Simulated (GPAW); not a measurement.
```xyz
2
Lattice="0.000 2.703 2.703 2.703 0.000 2.703 2.703 2.703 0.000" Properties=species:S:1:pos:R:3 pbc="T T T" subject="Quasiparticle gap of CuCl (Nantokite) in GPAW" method="DFT, PBE, plane waves, PAW (and 1 further level or step)" program="GPAW 26.7.0" settings_of_one_run="cutoff 600 eV, GPAW PAW setups 1.2.1 data release, 6×6×6 k-mesh, nbands 597" cost="4 runs, 3.9 min in all on 8 MPI ranks of Intel Xeon 6975P-C (Granite Rapids), shared host (the runs of this entry)" notes="The database entry behind the starting cell differs from later determinations by our own check (0.1 to 0.3 % short, probably kX units). The cell and positions come from the Crystallography Open Database and are kept as given unless a step says otherwise. Limits: no spin polarisation. Bands and cutoff are finite, so the gap is not at the basis limit. The miss can reach some tenths of an eV and take either sign; the mesh is an error of its own. The 6×6×6 mesh is coarse for this cell, which bears on the long-range parts of exchange and screening." pbe_gap="0.54 eV, direct" g0w0_gap_on_the_mesh="1.49 eV" gw_settings="6×6×6 mesh, 272 bands, screening to 210 eV, Godby-Needs plasmon pole" known_limits="not at the basis limit; d shell near the gap, gap tends to lie low; coarse k mesh"
Cu    0.000    0.000    0.000
Cl    1.351    1.351    1.351
```

[Paths, hosts, dates, memory and timing lines, banners, echoed tables and standing remarks are left out of the program output.]

[Logs are printed without paths, hosts, clocks, repeated set-up lines and the standing remarks that a program may print on its own settings, such as how far it seeks lower states.]

[Runs of the session that timed out or met a known fault of the program may be left out.]

[Hosts, paths, dates, database ids (printed as entryN), source tags and the programs' standing remarks are cut or masked in the printed files.]
